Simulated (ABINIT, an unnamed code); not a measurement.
## A GW chain in ABINIT: Cu2O (Cuprite)

How does a plane-wave GW calculation on Cu2O (Cuprite) run from the first input to the gap?

Calculated with ABINIT 10.8.3; LDA and many-body steps on it, plane waves.

The database entry behind the starting cell differs from later determinations by our own check (0.1 to 0.3 % short, probably kX units), so it need not match the best structure at ambient conditions.

## (1) Set-up

Symmetry: Pn-3m, No. 224, cubic system. The conventional cell has a = 4.260 Å, b = 4.260 Å, c = 4.260 Å, α = 90.00°, β = 90.00°, γ = 90.00°. Nearest to Cu lie 2 O at 1.84 Å. O has 4 Cu at 1.84 Å nearest. Farther neighbours and most contacts between anions are not listed.

The cell and positions come from the Crystallography Open Database and are kept as given unless a step says otherwise.

## (2) Ground state

This step: ABINIT 10.8.3; DFT, LDA, plane waves, norm-conserving pseudopotentials.

The ground-state density comes first.

Contents of run.abi:

```
acell 3*1.0 Angstrom
rprim 
  4.260000000000 0.000000000000 0.000000000000
  0.000000000000 4.260000000000 0.000000000000
  0.000000000000 0.000000000000 4.260000000000
ntypat 2
znucl 29 8
natom 6
typat 1 1 1 1 2 2
xred 
  0.250000000000 0.250000000000 0.250000000000
  0.250000000000 0.750000000000 0.750000000000
  0.750000000000 0.750000000000 0.250000000000
  0.750000000000 0.250000000000 0.750000000000
  0.000000000000 0.000000000000 0.000000000000
  0.500000000000 0.500000000000 0.500000000000
pp_dirpath "pseudos"
pseudos "Cu.upf, O.upf"
ecut 38
ngkpt 6 6 6
nshiftk 1
shiftk 0 0 0
kptopt 1
chksymbreak 0
nband 51
occopt 1
tolvrs 1e-10
nstep 60
prtwf 0
optforces 0
optstress 0
indata_prefix "in"
outdata_prefix "out"
tmpdata_prefix "tmp"
```

Launch:

```sh
$ OMP_NUM_THREADS=1 mpirun -n 4 abinit run.abi > log
```

Numbers of over 12 decimals in the logs are rounded to 6 here.

Log:

```text
.Version 10.8.3 of ABINIT. v10.8.2 released Aug 2026.

 Symmetries : space group Pn -3 m (#224); Bravais cP (primitive cubic)
================================================================================
 Values of the parameters that define the memory need of the present run
     intxc =       0    ionmov =       0      iscf =       7    lmnmax =       6
     lnmax =       6     mgfft =      48  mpssoang =       3    mqgrid =    3001
     natom =       6  nloc_mem =       1    nspden =       1   nspinor =       1
    nsppol =       1      nsym =      48    n1xccc =    2501    ntypat =       2
    occopt =       1   xclevel =       1
-    mband =          51        mffmem =           1         mkmem =           5
       mpw =        5868          nfft =      110592          nkpt =          20
================================================================================
  Rough estimation (10% accuracy) of disk space for files :
================================================================================

--------------------------------------------------------------------------------
------------- Echo of variables that govern the present computation ------------
--------------------------------------------------------------------------------
 -outvars: echo values of preprocessed input variables --------
            acell      1.8897261259E+00  1.8897261259E+00  1.8897261259E+00 Bohr

      chksymbreak           0
             ecut      3.80000000E+01 Hartree
-          fftalg         312

              ixc       -1012
              kpt      0.00000000E+00  0.00000000E+00  0.00000000E+00
                       1.66666667E-01  0.00000000E+00  0.00000000E+00
                       3.33333333E-01  0.00000000E+00  0.00000000E+00
                       5.00000000E-01  0.00000000E+00  0.00000000E+00
                       1.66666667E-01  1.66666667E-01  0.00000000E+00
                       3.33333333E-01  1.66666667E-01  0.00000000E+00
                       5.00000000E-01  1.66666667E-01  0.00000000E+00
                       3.33333333E-01  3.33333333E-01  0.00000000E+00
                       5.00000000E-01  3.33333333E-01  0.00000000E+00
   [... 9 further rows ...]
                       5.00000000E-01  5.00000000E-01  3.33333333E-01
                       5.00000000E-01  5.00000000E-01  5.00000000E-01
         kptrlatt        6    0    0      0    6    0      0    0    6
          kptrlen      4.83013998E+01
P           mkmem           5
            natom           6
            nband          51
            ngfft          48      48      48
             nkpt          20
            nstep          60
             nsym          48
           ntypat           2
              occ      2.000000  2.000000  2.000000  2.000000  2.000000  2.000000
                       2.000000  2.000000  2.000000  2.000000  2.000000  2.000000
                       2.000000  2.000000  2.000000  2.000000  2.000000  2.000000
                       2.000000  2.000000  2.000000  2.000000  2.000000  2.000000
                       2.000000  2.000000  2.000000  2.000000  2.000000  2.000000
                       2.000000  2.000000  2.000000  2.000000  2.000000  2.000000
                       2.000000  2.000000  2.000000  2.000000  2.000000  2.000000
                       2.000000  2.000000  0.000000  0.000000  0.000000  0.000000
[...]
optforces           0
        optstress           0
            prtwf           0
            rprim      4.2600000000E+00  0.0000000000E+00  0.0000000000E+00
[...]
spgroup         224

           tolvrs      1.00000000E-10

             xred      2.5000000000E-01  2.5000000000E-01  2.5000000000E-01
[...]
znucl       29.00000    8.00000

================================================================================

 chkinp: Checking input parameters for consistency.

================================================================================
== DATASET  1 ==================================================================
-   mpi_nproc: 4, omp_nthreads: 1 (-1 if OMP is not activated)

--- !DatasetInfo
iteration_state: {dtset: 1, }
dimensions: {natom: 6, nkpt: 20, mband: 51, nsppol: 1, nspinor: 1, nspden: 1, mpw: 5868, }
cutoff_energies: {ecut:  38.0, pawecutdg:  -1.0, }
electrons: {nelect:   8.80000000E+01, charge:   0.00000000E+00, occopt:   1.00000000E+00, tsmear:   1.00000000E-02, }

 Real(R)+Recip(G) space primitive vectors, cartesian coordinates (Bohr,Bohr^-1):
 R(1)=  8.0502333  0.0000000  0.0000000  G(1)=  0.1242200  0.0000000  0.0000000
 R(2)=  0.0000000  8.0502333  0.0000000  G(2)=  0.0000000  0.1242200  0.0000000
 R(3)=  0.0000000  0.0000000  8.0502333  G(3)=  0.0000000  0.0000000  0.1242200
 Unit cell volume ucvol=  5.2170548E+02 bohr^3
 Angles (23,13,12)=  9.00000000E+01  9.00000000E+01  9.00000000E+01 degrees

 getcut: wavevector=  0.0000  0.0000  0.0000  ngfft=  48  48  48
         ecut(hartree)=     38.000   => boxcut(ratio)=   2.14870

--- Pseudopotential description ------------------------------------------------
- Cu Generated using ONCVPSP code by D. R. Hamann
- 29.00000  19.00000  180309                  znucl, zion, pspdat
12 -1012 2 -1 1456                            pspcod,pspxc,lmax,lloc,mmax
     nproj     2     2     2
  pspatm : epsatm=   21.75811831
         --- l  ekb(1:nproj) -->
[...]
pspatm: atomic psp has been read  and splines computed

- O Generated using ONCVPSP code by D. R. Hamann
-  8.00000   6.00000  201201                  znucl, zion, pspdat
12 -1012 2 -1 926                             pspcod,pspxc,lmax,lloc,mmax
     nproj     2     2     1
  pspatm : epsatm=    6.27558587
         --- l  ekb(1:nproj) -->
[...]
2   -1.033686
 pspatm: atomic psp has been read  and splines computed

   8.76336076E+03                                ecore*ucvol(ha*bohr**3)
--------------------------------------------------------------------------------

_setup2: Arith. and geom. avg. npw (full set) are    5836.662    5836.634

================================================================================

--- !BeginCycle
iteration_state: {dtset: 1, }
solver: {iscf: 7, nstep: 60, nline: 4, wfoptalg: 0, }
tolerances: {tolvrs: 1.00E-10, }

     iter   Etot(hartree)      deltaE(h)  residm     vres2
 ETOT  1  -784.14639239281    -7.841E+02 3.259E-01 9.861E+03
 ETOT  2  -782.04299553574     2.103E+00 1.081E-01 2.921E+04
 ETOT  3  -789.81739263727    -7.774E+00 1.300E-01 2.800E+03
 ETOT  4  -790.23134401585    -4.140E-01 4.800E-02 1.651E+03
 ETOT  5  -790.53440186228    -3.031E-01 3.593E-03 6.741E+02
 ETOT  6  -790.73964943487    -2.052E-01 1.744E-03 7.631E+01
 ETOT  7  -790.76195114226    -2.230E-02 7.934E-04 1.218E+01
 ETOT  8  -790.76639522839    -4.444E-03 5.165E-04 2.396E-01
 ETOT  9  -790.76648162721    -8.640E-05 6.415E-04 1.507E-02
 ETOT 10  -790.76648638623    -4.759E-06 3.068E-04 1.041E-03
 ETOT 11  -790.76648674000    -3.538E-07 4.627E-04 3.888E-05
 ETOT 12  -790.76648675207    -1.207E-08 3.666E-04 5.637E-06
 ETOT 13  -790.76648675405    -1.977E-09 4.995E-04 9.629E-08
 ETOT 14  -790.76648675411    -6.116E-11 2.879E-04 7.185E-11

 At SCF step   14       vres2   =  7.18E-11 < tolvrs=  1.00E-10 =>converged.

--- !ResultsGS
iteration_state: {dtset: 1, }
comment   : Summary of ground state results
lattice_vectors:
- [  8.0502333,   0.0000000,   0.0000000, ]
- [  0.0000000,   8.0502333,   0.0000000, ]
- [  0.0000000,   0.0000000,   8.0502333, ]
lattice_lengths: [   8.05023,    8.05023,    8.05023, ]
lattice_angles: [ 90.000,  90.000,  90.000, ] # degrees, (23, 13, 12)
lattice_volume:   5.2170548E+02
convergence: {deltae: -6.116E-11, res2:  7.185E-11, residm:  2.879E-04, diffor:  0.000E+00, }
etotal    :  -7.90766487E+02
entropy   :   0.00000000E+00
fermie    :   2.10374733E-01
cartesian_stress_tensor: null
pressure_GPa: null
xred      :
- [  2.5000E-01,   2.5000E-01,   2.5000E-01, Cu]
- [  2.5000E-01,   7.5000E-01,   7.5000E-01, Cu]
- [  7.5000E-01,   7.5000E-01,   2.5000E-01, Cu]
- [  7.5000E-01,   2.5000E-01,   7.5000E-01, Cu]
- [  0.0000E+00,   0.0000E+00,   0.0000E+00,  O]
- [  5.0000E-01,   5.0000E-01,   5.0000E-01,  O]
cartesian_forces: null
force_length_stats: {min: null, max: null, mean: null, }

 Integrated electronic density in atomic spheres:
 ------------------------------------------------
 Atom  Sphere_radius  Integrated_density
[...]
================================================================================

 ----iterations are completed or convergence reached----

 Mean square residual over all n,k,spin=   57.627E-08; max=  28.793E-05
 reduced coordinates (array xred) for    6 atoms
[...]
0.750000000000      0.750000000000      0.250000000000
       0.750000000000      0.250000000000      0.750000000000
       0.000000000000      0.000000000000      0.000000000000
       0.500000000000      0.500000000000      0.500000000000
 rms dE/dt=  0.0000E+00; max dE/dt=  0.0000E+00; dE/dt below (all hartree)
    1       0.000000000000      0.000000000000      0.000000000000
    2       0.000000000000      0.000000000000      0.000000000000
    3       0.000000000000      0.000000000000      0.000000000000
    4       0.000000000000      0.000000000000      0.000000000000
    5       0.000000000000      0.000000000000      0.000000000000
    6       0.000000000000      0.000000000000      0.000000000000

 cartesian coordinates (angstrom) at end:
    1      1.065000     1.065000     1.065000
    2      1.065000     3.195000     3.195000
    3      3.195000     3.195000     1.065000
    4      3.195000     1.065000     3.195000
    5      0.000000     0.000000     0.000000
    6      2.130000     2.130000     2.130000
 length scales=  1.889726125908  1.889726125908  1.889726125908 bohr
              =  1.000000000000  1.000000000000  1.000000000000 angstroms
 prteigrs : about to open file out_EIG
 Fermi (or HOMO) energy (hartree) =   0.21037   Average Vxc (hartree)=  -0.43992
 Eigenvalues (hartree) for nkpt=  20  k points:
 kpt#   1, nband= 51, wtk=  0.00463, kpt=  0.0000  0.0000  0.0000 (reduced coord)
  -3.87814   -3.87807   -3.87807   -3.87807   -2.33609   -2.33557   -2.33557   -2.33557
  -2.32558   -2.32558   -2.32526   -2.32526   -2.32526   -2.32522   -2.32522   -2.32522
  -0.52083   -0.49142   -0.06064   -0.06064   -0.06064    0.02981    0.03038    0.03038
   0.03038    0.10086    0.10086    0.10394    0.10394    0.10394    0.13859    0.13859
   0.14242    0.14242    0.14242    0.14741    0.14741    0.14741    0.15692    0.15692
   0.15692    0.21037    0.21037    0.21037    0.22904    0.25425    0.25425    0.49766
   0.49766    0.49766    0.54945
 prteigrs : prtvol=0 or 1, do not print more k-points.

--- !EnergyTerms
iteration_state     : {dtset: 1, }
comment             : Components of total free energy in Hartree
kinetic             :  3.70169259122560E+02
hartree             :  2.78384557551783E+02
xc                  : -1.00265602295493E+02
Ewald energy        : -4.50188719933663E+02
psp_core            :  1.67975248079949E+01
local_psp           : -7.65600981421482E+02
non_local_psp       : -1.40062524585810E+02
total_energy        : -7.90766486754111E+02
total_energy_eV     : -2.15178523014435E+04
band_energy         : -8.36920229373787E+01

== END DATASET(S) ==============================================================
================================================================================

 -outvars: echo values of variables after computation  --------
           etotal     -7.9076648675E+02
            nband          51
             nkpt          20
          spgroup         224
 [... the other variables as echoed above ...]

 Calculation completed.
```

Run time: 72 s. Hardware: 4 MPI ranks of Arm Neoverse V2, shared host; peak memory 0.42 GiB.

Numbers from this step:

```
total energy               : -21517.8523 eV
gap                        : 0.5080 eV
k of the valence top       : 0, 0, 0
k of the conduction bottom : 0, 0, 0
least direct gap           : 0.5080 eV
```

The gap is direct, at Γ.

[end of part 1 of 3]

[Paths, hosts, dates, memory and timing lines, banners, echoed tables and standing remarks are left out of the program output.]

[Logs are printed without paths, hosts, clocks, repeated set-up lines and the standing remarks that a program may print on its own settings, such as how far it seeks lower states.]

[Runs of the session that timed out or met a known fault of the program may be left out.]

[Hosts, paths, dates, database ids (printed as entryN), source tags and the programs' standing remarks are cut or masked in the printed files.]

[G0W0 gaps are taken among the corrected bands and points alone; a level outside them can change the order at an edge.]

[Where the unnamed code stands beside ABINIT at settings called matched, ABINIT's density can come from a denser mesh and the files from another edition; pairs whose starting gaps differed by over 0.03 eV were left out, so agreement reads better than it is.]
